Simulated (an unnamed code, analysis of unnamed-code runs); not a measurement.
# Reproducing a measured hyperfine coupling: V_K centre in CaF2, part 2 of 2

Subject: V_K centre in CaF2. Wanted: its hyperfine coupling, in one set-up (PBE0, 96-site cell, PBE lattice, 420 eV, k: the zone centre alone, relaxed with the hybrid). The model is a cell of 96 host atoms. The isotropic coupling follows from the spin density at the nucleus, the nuclear g-factor and the total spin. Exact exchange opens the gap, stiffens bonds and lessens the self-interaction error, at many times the cost.

unnamed code; PBE0, 96-site cell, PBE lattice, 420 eV, k: the zone centre alone, relaxed with the hybrid.

So far: The starting structure; Relaxation, charge +1.

In doubt: the hybrid run may have settled on a false gap or state (step 2), so the values of those runs are not to be relied on.

### 2. Relaxation, charge +1 (continued)

Level of this step: plane-wave PAW DFT, PBE0; relaxation of all atoms of a defect supercell (unnamed code).

Step by step:

```tsv
step	energy less that of the first step (eV)	largest force component (eV/Å)
1	0.0000	2.3415
2	-1.1582	0.3559
3	-1.3224	0.2278
4	-1.3541	0.0672
5	-1.3409	0.1713
6	-1.3611	0.0154
```

Relaxation step 5 was tried and not accepted.

The run keeps the 8 symmetry operations that it works with, so distortions that break them were not tested.

The atoms that moved most (Å):

```tsv
atom	dx	dy	dz	length
Ca16	0.000	-0.173	0.173	0.245
Ca27	0.000	0.173	-0.173	0.245
F54	-0.147	0.000	0.000	0.147
F60	0.147	0.000	0.000	0.147
Ca85	0.048	0.076	0.076	0.118
Ca37	-0.048	0.076	0.076	0.118
Ca50	0.048	-0.076	-0.076	0.118
Ca2	-0.048	-0.076	-0.076	0.118
```

The atoms nearest to the centre after the run:

```tsv
atom	distance (Å)
F6	0.968
F12	0.968
Ca16	2.193
Ca27	2.193
F9	3.054
F10	3.054
F8	3.054
F7	3.054
F22	3.054
F33	3.054
F20	3.054
F31	3.054
```

Read from the output:

```yaml
free_energy: -110108.6359 eV
total_moment: 1 μB
integral_of_the_absolute_spin_density: 1.133 μB
spin_contamination: 0.006162
```

The relaxation ends 14 meV an atom lower, with a largest force component of 0.015 eV/Å.

### 3. Contact spin densities

The relaxed structure is kept, and the final numbers are taken at the final level and k-points.

This step: plane-wave PAW DFT, PBE0; single point of a defect supercell.

Input file point/input.yaml:

```yaml
crystal:
  lattice:
    - [11.02087041, 0.0, 0.0]
    - [0.0, 11.02087041, 0.0]
    - [0.0, 0.0, 11.02087041]
  atoms:
    - { symbol: Ca, position: [-0.000172744, -0.001088205, -0.001088205] }
    - { symbol: Ca, position: [-0.004327757, 0.243065755, 0.243065755] }
[... 3 atom lines left out ...]
    - { symbol: F, position: [0.162207437, 0.375, 0.375] }
    - { symbol: F, position: [0.376786402, 0.128656345, 0.378434142] }
    - { symbol: F, position: [0.376786402, 0.378434142, 0.128656345] }
    - { symbol: F, position: [0.123213598, 0.128656345, 0.378434142] }
    - { symbol: F, position: [0.123213598, 0.378434142, 0.128656345] }
[... 1 atom line left out ...]
    - { symbol: F, position: [0.337792563, 0.375, 0.375] }
[... 3 atom lines left out ...]
    - { symbol: Ca, position: [0.25, 0.234286432, 0.515713568] }
[... 3 atom lines left out ...]
    - { symbol: F, position: [0.376786402, 0.371565858, 0.621343655] }
[... 1 atom line left out ...]
    - { symbol: F, position: [0.123213598, 0.371565858, 0.621343655] }
[... 4 atom lines left out ...]
    - { symbol: Ca, position: [0.25, 0.515713568, 0.234286432] }
[... 3 atom lines left out ...]
    - { symbol: F, position: [0.376786402, 0.621343655, 0.371565858] }
[... 1 atom line left out ...]
    - { symbol: F, position: [0.123213598, 0.621343655, 0.371565858] }
[... 62 atom lines left out ...]
    - { symbol: F, position: [0.874984228, 0.875, 0.875] }
total_charge: 1
basis:
  ecutwfc: 420
  xc_grid: 2
hamiltonian:
  xc: pbe0
kpoints:
  mp_grid: { grid: [1, 1, 1] }
magnetization:
  spin_polarized: true
  initial_magnetization: 1
  spin_locking: { lock_magnetization: hard }
scf:
  occupations: { method: fermi_dirac, width: 0.01 }
  max_iter: 120
output:
  forces: true
  efg: {}
  eigenvalues: true
checkpoint:
  read: "../relax.run"
```

The run is started by

```console
> dft run input.yaml --threads 4 --pin off --max-ram 14131MiB --backend cpu --events-out ev --progress --plain --runs-dir out
```

Numbers of over 12 decimals in the logs are rounded to 6 here.

Log:

```text
[...]
Crystal: 96 atoms, lattice volume = 1338.590 Å³
Basis set: ecut = 420 eV, 26145 PW (Γ), exchange–correlation on 150×150×150 points (8 copies of the dense FFT grid, shifted against one another)
Bands: 480, of which v1, the nominal top of the filled ones, is band 384 counted from 1 (383 counted from 0)
Symmetry: 8 space group operations
[...]
k-points: 1
[...]
Stability of the state it starts from, as read at its close in the collinear treatment: not read, because the functional holds exact exchange (a hybrid, or Hartree-Fock), whose exchange loop this test does not read (fock_operator); its run was given moments
[...]
Frozen-core exchange: fock
[...]
atom   9  F  V_zz =    -0.598678   η = 0.3645   by run symmetry: allowed
[...]
atom  10  F  V_zz =    -0.598678   η = 0.3645   by run symmetry: allowed
[...]
atom  12  F  V_zz =   +26.766699   η = 0.0953   by run symmetry: allowed
[...]
atom  16  Ca V_zz =    +0.182688   η = 0.8069   by run symmetry: allowed
[...]
atom  22  F  V_zz =    -0.598678   η = 0.3645   by run symmetry: allowed
[...]
atom  27  Ca V_zz =    +0.182688   η = 0.8069   by run symmetry: allowed
[...]
atom  33  F  V_zz =    -0.598678   η = 0.3645   by run symmetry: allowed
[...]
--- Band table (eV) ---
[...]
[key lines of the parts left out:]
Magnetization: 1.0000 μB (384.0000 up, 383.0000 down)
Free energy (F): -110108.635899 eV
Fermi energy:    2.766820 (↑ 6.045283, ↓ 2.763328) eV
```

Run time: 8.6 min. Hardware: 4 threads of Arm Neoverse V2, shared host; peak memory 5.7 GiB; 34 min of CPU time.

This step gave:

- free energy: -110108.6359 eV
- total moment: 1 μB
- integral of the absolute spin density: 1.133 μB
- spin contamination: 0.006162

The largest moments in the atoms' spheres: F6 0.48, F12 0.48, F60 0.01, F54 0.01, Ca16 0.00, Ca27 0.00 μB.

Contact couplings A = (2/3) μ0 ge μB gN μN ρs / (2S h), for each element's most abundant magnetic isotope:

```tsv
atom	isotope	distance from the centre (Å)	contact spin density (e/Å³)	A (MHz)
F6	19F	0.97	0.874	545.1
F12	19F	0.97	0.874	545.1
F54	19F	3.99	0.0149	9.3
F60	19F	3.99	0.0149	9.3
Ca16	43Ca	2.19	-0.0565	2.5
Ca27	43Ca	2.19	-0.0565	2.5
F7	19F	3.05	-0.00207	-1.3
F8	19F	3.05	-0.00207	-1.3
F9	19F	3.05	-0.00207	-1.3
F10	19F	3.05	-0.00207	-1.3
```

### 4. Outcome

| Property | Result |
| --- | --- |
| 19F of the F2- molecule, contact part | 545.1 MHz |
| integral of the absolute spin density | 1.13 μB |
| time of the whole chain | 1.7 h on 4 threads |

What this shows: 19F of the F2- molecule, contact part: computed 545.1 MHz, measured 748.3 MHz; 203.1 MHz (27 %) below the measurement. Only the isotropic (Fermi contact) part is computed, with core polarisation; no vibrational averaging. Limits: the zone centre alone is a coarse sampling for this cell.

[Logs are printed without paths, hosts, clocks, repeated set-up lines and the standing remarks that a program may print on its own settings, such as how far it seeks lower states.]

[Hosts, paths, dates, database ids (printed as entryN), source tags and the programs' standing remarks are cut or masked in the printed files.]

[For some hosts the program warned that the k-mesh of the response run may be too coarse for force constants and the static dielectric constant; such warnings are not shown here.]
